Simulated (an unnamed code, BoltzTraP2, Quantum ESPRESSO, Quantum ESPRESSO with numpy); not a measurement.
# Quantum ESPRESSO and the unnamed code on the carriers of LaN, part 3 of 5

Aim: do two plane-wave programs agree on the gap, masses and deformation potentials of LaN?

Quantum ESPRESSO 7.5 and the unnamed code; DFT LDA, scalar-relativistic, plane waves, GBRV ultrasoft pseudopotentials (the session's first sound run).

So far. Step 2 (Ground state, Quantum ESPRESSO): At this level the gap is 1.18 eV on the k-mesh of the self-consistent run, which can miss the band edges.

**4. Effective masses, Quantum ESPRESSO**

The curvature is taken from levels at small steps around each extremum, in 13 directions and at two step lengths.

bands.in

```
&control
  verbosity = 'high'
   calculation = 'bands'
   prefix = 'x'
   outdir = './tmp'
   pseudo_dir = './pseudo'
/
&system
  nbnd = 26
   ibrav = 0
   nat = 4
   ntyp = 2
   ecutwfc = 45.0
   ecutrho = 270.0
   occupations = 'fixed'
/
&electrons
  diago_full_acc = .true.
  diago_thr_init = 1.0d-9
   conv_thr = 1.0d-12
   mixing_beta = 0.7
   electron_maxstep = 100
/
ATOMIC_SPECIES
 La    138.9055  La.upf
 N      14.0070  N.upf
CELL_PARAMETERS angstrom
     4.359285046    0.000000000    0.000000000
     0.000000000    4.359285046    0.000000000
     0.000000000    0.000000000    3.550002041
ATOMIC_POSITIONS crystal
 La     0.500000000   0.000000000   0.284665445
 La     0.000000000   0.500000000   0.715334555
 N      0.500000000   0.500000000   0.000000000
 N      0.000000000   0.000000000   0.000000000
K_POINTS crystal
 159
   0.000000000  0.000000000  0.000000000 1
   0.005550414  0.000000000  0.000000000 1
   0.000000000  0.005550414  0.000000000 1
   0.000000000  0.000000000  0.004520003 1
   0.003924735  0.003924735  0.000000000 1
   0.003924735 -0.003924735  0.000000000 1
   0.003924735  0.000000000  0.003196125 1
   0.003924735  0.000000000 -0.003196125 1
      [... 151 more points cut here ...]
```

The run is started by

```console
> OMP_NUM_THREADS=1 mpirun -n 4 pw.x -nk 4 -in bands.in > bands.out
```

What it wrote:

```text
[banner, memory and clock lines left out]
Program PWSCF v.7.5

     Atomic positions and unit cell read from directory:
     ./tmp/x.save/

     Message from routine setup:
     using ibrav=0 with symmetry is DISCOURAGED, use correct ibrav instead

     G-vector sticks info

     bravais-lattice index     =            0
     lattice parameter (alat)  =       8.2379  a.u.
     unit-cell volume          =     455.2561 (a.u.)^3
     number of atoms/cell      =            4
     number of atomic types    =            2
     number of electrons       =        32.00
     number of Kohn-Sham states=           26
     kinetic-energy cutoff     =      45.0000  Ry
     charge density cutoff     =     270.0000  Ry
     Exchange-correlation= SLA  PZ   NOGX NOGC
                           (   1   1   0   0   0   0   0)

     celldm(1)=   8.237855  celldm(2)=   0.000000  celldm(3)=   0.000000
     celldm(4)=   0.000000  celldm(5)=   0.000000  celldm(6)=   0.000000

     crystal axes: (cart. coord. in units of alat)
               a(1) = (   1.000000   0.000000   0.000000 )
               a(2) = (   0.000000   1.000000   0.000000 )
               a(3) = (   0.000000   0.000000   0.814354 )

     reciprocal axes: (cart. coord. in units 2 pi/alat)
               b(1) = (  1.000000  0.000000  0.000000 )
               b(2) = (  0.000000  1.000000  0.000000 )
               b(3) = (  0.000000  0.000000  1.227967 )

     PseudoPot. # 1 for La read from file:
     ./pseudo/La.upf
     Pseudo is Ultrasoft + core correction, Zval = 11.0
     Using radial grid of  995 points,  8 beta functions with:
                l(1) =   0
                l(2) =   0
                l(3) =   1
                l(4) =   1
                l(5) =   2
                l(6) =   2
                l(7) =   3
                l(8) =   3
     Q(r) pseudized with  8 coefficients,  rinner =    1.700   1.700   1.700
                                                       1.700   1.700   1.700
                                                       1.700

     PseudoPot. # 2 for N  read from file:
     ./pseudo/N.upf
     Pseudo is Ultrasoft + core correction, Zval =  5.0
     Using radial grid of  729 points,  4 beta functions with:
                l(1) =   0
                l(2) =   0
                l(3) =   1
                l(4) =   1
     Q(r) pseudized with  8 coefficients,  rinner =    0.900   0.900   0.900

     atomic species   valence    mass     pseudopotential
     La               11.00   138.90550     La( 1.00)
     N                 5.00    14.00700     N ( 1.00)

     16 Sym. Ops., with inversion, found ( 8 have fractional translation)

   Cartesian axes

     site n.     atom                  positions (alat units)
         1        La     tau(   1) = (   0.5000000   0.0000000   0.2318185  )
         2        La     tau(   2) = (   0.0000000   0.5000000   0.5825357  )
         3        N      tau(   3) = (   0.5000000   0.5000000   0.0000000  )
         4        N      tau(   4) = (   0.0000000   0.0000000   0.0000000  )

   Crystallographic axes

     site n.     atom                  positions (cryst. coord.)
         1        La     tau(   1) = (  0.5000000  0.0000000  0.2846654  )
         2        La     tau(   2) = (  0.0000000  0.5000000  0.7153346  )
         3        N      tau(   3) = (  0.5000000  0.5000000  0.0000000  )
         4        N      tau(   4) = (  0.0000000  0.0000000  0.0000000  )

     number of k points=   159
                       cart. coord. in units 2pi/alat
        k(    1) = (   0.0000000   0.0000000   0.0000000), wk =   0.0125786
        k(    2) = (   0.0055504   0.0000000   0.0000000), wk =   0.0125786
        k(    3) = (   0.0000000   0.0055504   0.0000000), wk =   0.0125786
        k(    4) = (   0.0000000   0.0000000   0.0055504), wk =   0.0125786
        k(    5) = (   0.0039247   0.0039247   0.0000000), wk =   0.0125786
        k(    6) = (   0.0039247  -0.0039247   0.0000000), wk =   0.0125786
        [...]

                       cryst. coord.
        k(    1) = (   0.0000000   0.0000000   0.0000000), wk =   0.0125786
        k(    2) = (   0.0055504   0.0000000   0.0000000), wk =   0.0125786
        k(    3) = (   0.0000000   0.0055504   0.0000000), wk =   0.0125786
        k(    4) = (   0.0000000   0.0000000   0.0045200), wk =   0.0125786
        k(    5) = (   0.0039247   0.0039247   0.0000000), wk =   0.0125786
        k(    6) = (   0.0039247  -0.0039247   0.0000000), wk =   0.0125786
        [...]

     Dense  grid:    34155 G-vectors     FFT dimensions: (  48,  48,  36)

     Smooth grid:    18601 G-vectors     FFT dimensions: (  36,  36,  30)

     Check: negative core charge=   -0.000002

     The potential is recalculated from file :
     ./tmp/x.save/charge-density

     negative rho (up, down):  1.027E-01 0.000E+00
     Starting wfcs are   48 randomized atomic wfcs

     Band Structure Calculation
     Davidson diagonalization with overlap

     Computing kpt #:     1  of    40 on this pool

     Computing kpt #:     2  of    40 on this pool

     Computing kpt #:     3  of    40 on this pool

     Computing kpt #:     4  of    40 on this pool

     Computing kpt #:     5  of    40 on this pool

     Computing kpt #:     6  of    40 on this pool

     Computing kpt #:     7  of    40 on this pool

     Computing kpt #:     8  of    40 on this pool

     Computing kpt #:     9  of    40 on this pool

     Computing kpt #:    10  of    40 on this pool

     Computing kpt #:    11  of    40 on this pool

     Computing kpt #:    12  of    40 on this pool

     Computing kpt #:    13  of    40 on this pool

     Computing kpt #:    14  of    40 on this pool

     Computing kpt #:    15  of    40 on this pool

     Computing kpt #:    16  of    40 on this pool

[...]
Computing kpt #:    33  of    40 on this pool

     Computing kpt #:    34  of    40 on this pool

     Computing kpt #:    35  of    40 on this pool

     Computing kpt #:    36  of    40 on this pool

     Computing kpt #:    37  of    40 on this pool

     Computing kpt #:    38  of    40 on this pool

     Computing kpt #:    39  of    40 on this pool

     Computing kpt #:    40  of    40 on this pool

     ethr =  1.00E-09,  avg # of iterations = 52.0

     End of band structure calculation

          k = 0.0000 0.0000 0.0000 (  2303 PWs)   bands (ev):

   -18.1688 -17.5877  -2.5529  -2.5529  -2.0334  -0.9432  -0.9432  -0.7334
     1.0012   1.9224  10.1705  12.0534  12.0534  12.1285  13.0498  13.0498
    14.4836  15.5998  15.8353  16.3885  16.8034  16.8034  16.9837  17.1036
    17.1077  17.1077

          k = 0.0056 0.0000 0.0000 (  2303 PWs)   bands (ev):

   -18.1688 -17.5878  -2.5531  -2.5528  -2.0334  -0.9438  -0.9434  -0.7334
     1.0018   1.9231  10.1707  12.0532  12.0534  12.1281  13.0494  13.0495
    14.4842  15.6002  15.8355  16.3879  16.8035  16.8039  16.9802  17.1037
    17.1076  17.1109

          k = 0.0000 0.0056 0.0000 (  2303 PWs)   bands (ev):

   -18.1688 -17.5878  -2.5531  -2.5528  -2.0334  -0.9438  -0.9434  -0.7334
     1.0018   1.9231  10.1707  12.0532  12.0534  12.1281  13.0494  13.0495
    14.4842  15.6002  15.8355  16.3879  16.8035  16.8039  16.9802  17.1037
    17.1076  17.1109

          k = 0.0000 0.0000 0.0056 (  2303 PWs)   bands (ev):

   -18.1687 -17.5877  -2.5528  -2.5528  -2.0337  -0.9433  -0.9433  -0.7338
     1.0013   1.9227  10.1708  12.0529  12.0529  12.1277  13.0497  13.0497
    14.4837  15.6003  15.8359  16.3871  16.8036  16.8036  16.9854  17.1036
    17.1078  17.1078

     [... levels at further points cut ...]
          k = 0.2253 0.1612-0.0320 (  2323 PWs)   bands (ev):

   -18.0615 -17.6747  -3.1515  -2.4769  -2.0448  -1.5362  -0.9252  -0.8849
     2.0365   2.9003  10.6701  11.5169  11.6906  11.8315  11.9160  13.2764
    15.2705  15.6356  15.8836  16.2949  16.4918  16.8889  17.1463  17.1551
    17.2714  17.5400

     XML data file, pseudopotentials, collected wavefunctions
```

This step gave:

* gap: 1.165 eV
* least direct gap at the extrema: 1.434 eV

Principal masses from central differences at 0.008 and 0.03 1/Å; none where several bands meet, where no mass tensor could be fitted or where the gap at the point is too small for a parabola; 0.04 and 0.08 1/Å away from Γ, where the plane-wave count jumps with k. Band extrema:

```tsv
band	point	k1	k2	k3	valleys in the zone	degeneracy	E - E_VBM (eV)	direct gap there (eV)	m1 (m_e)	m2 (m_e)	m3 (m_e)	DOS mass of one valley (m_e)	conductivity mass (m_e)	non-parabolicity (1/eV)
conduction	Γ	0	0	0	1	1	1.165	1.434	0.394	0.394	1.65	0.635	0.528	-
conduction	Γ-M 0.69	0.3453	0.3453	0	4	1	1.716	2.053	0.489	0.527	1.22	0.679	0.63	-
valence	Γ-M 0.39	0.1932	0.1932	0	4	1	0	1.927	0.466	0.984	1.09	0.794	0.736	-
```

Cartesian directions of the cell. Directional masses, by row:

```tsv
band	point	branch from the edge	offset from the edge (eV)	m along 100 (m_e)	m along 010 (m_e)	m along 001 (m_e)	m along 110 (m_e)	m along 101 (m_e)	m along 011 (m_e)	m along 111 (m_e)
conduction	Γ	1	0	0.394	0.394	1.64	0.394	0.637	0.637	0.527
conduction	Γ-M 0.69	1	0	0.697	0.697	0.527	1.22	0.6	0.6	0.847
valence	Γ-M 0.39	1	0	0.63	0.63	1.09	0.988	0.801	0.801	1.02
```

The refined gap is 1.165 eV, 11 meV under the value on the ground-state mesh, which misses an extremum. Spin–orbit coupling is left out, and with these heavy atoms it can move the edges and change the masses.

**5. Transport from the interpolated bands, Quantum ESPRESSO**

Boltzmann transport with one relaxation time: doping only moves the chemical potential, and τ drops out of the Seebeck and Hall coefficients.

This step: DFT LDA, scalar-relativistic, plane waves, GBRV ultrasoft pseudopotentials (Quantum ESPRESSO with numpy post-processing).

This step gave:

| Property | Result |
| --- | --- |
| hole density-of-states mass at 300 K | 2 m_e, all valleys |
| electron density-of-states mass at 300 K | 0.662 m_e, all valleys; rough where light |
| gap used | 1.165 eV |

Mean of the diagonal. Table of Seebeck coefficient by n-type doping:

```tsv
n-type doping (cm^-3)	300 K (μV/K)	600 K (μV/K)	900 K (μV/K)
1.0e17	-638	-729	-316
1.0e18	-440	-531	-573
3.0e18	-347	-437	-493
1.0e19	-247	-335	-392
3.0e19	-163	-244	-300
1.0e20	-88.1	-154	-205
3.0e20	-45.4	-89.3	-134
1.0e21	-25.6	-61.1	-96.4
```

Mean of the diagonal. The Seebeck coefficient by p-type doping:

```tsv
p-type doping (cm^-3)	300 K (μV/K)	600 K (μV/K)	900 K (μV/K)
1.0e17	810	893	354
1.0e18	612	695	725
3.0e18	517	600	650
1.0e19	414	497	548
3.0e19	321	403	454
1.0e20	222	300	352
3.0e20	138	210	260
1.0e21	65.8	122	167
```

The hot, lightly doped rows show conduction by both carriers. Its onset is set by the gap, which a semilocal level does not get right.

Settings: bands on 14×14×16 points, 2051 star functions (5 a point), sums on 77×77×96; no shift of the gap.

**6. Deformation potentials, Quantum ESPRESSO**

Levels of different cells share no zero. Differences between bands need none; single edges are taken against the potential at the nuclei.

Numbers from this step:

- modulus for uniform scaling (Voigt): 86.2 GPa
- conduction volume potential: 4.769 eV, from the electrostatic potential at the nuclei
- valence volume potential: 1.723 eV, from the electrostatic potential at the nuclei
- bulk modulus: 67.2 GPa
- volume deformation potential of the gap: 3.046 eV, dE_gap/dlnV
- pressure coefficient of the gap: -82.6 meV/GPa

Central differences at +-0.01; hydro per unit volume strain; mean over a degenerate set; potential at the nuclei: smooth potential under a Gaussian of 0.2 Å, mean over atoms; neither reference gives absolute potentials. Deformation, by row:

```tsv
strain	band	point	kx (Å⁻¹)	ky (Å⁻¹)	kz (Å⁻¹)	dE/d(strain), from the electrostatic potential at the nuclei (eV)	the same from the deepest semicore band (eV)	lowest branch less the mean (eV)	highest branch less the mean (eV)
hydro	conduction	Γ	0	0	0	4.769	-	-	-
hydro	conduction	Γ-M 0.69	-0.498	-0.498	0	1.365	-	-	-
hydro	valence	Γ-M 0.39	-0.278	-0.278	0	1.723	-	-	-
zz	conduction	Γ	0	0	0	8.657	-	-	-
zz	conduction	Γ-M 0.69	-0.498	-0.498	0	2.46	-	-	-
zz	valence	Γ-M 0.39	-0.278	-0.278	0	0.058	-	-	-
```

One per cent more volume, by uniform scaling, moves the gap of 1.17 eV by +30 meV.

(Continued in part 4 of 5.)

[Launcher and loader lines and one remark on files are left out of these logs.]

[Logs are printed without paths, hosts, clocks, repeated set-up lines and the standing remarks that a program may print on its own settings, such as how far it seeks lower states.]

[Hosts, paths, dates, database ids (printed as entryN), source tags and the programs' standing remarks are cut or masked in the printed files.]
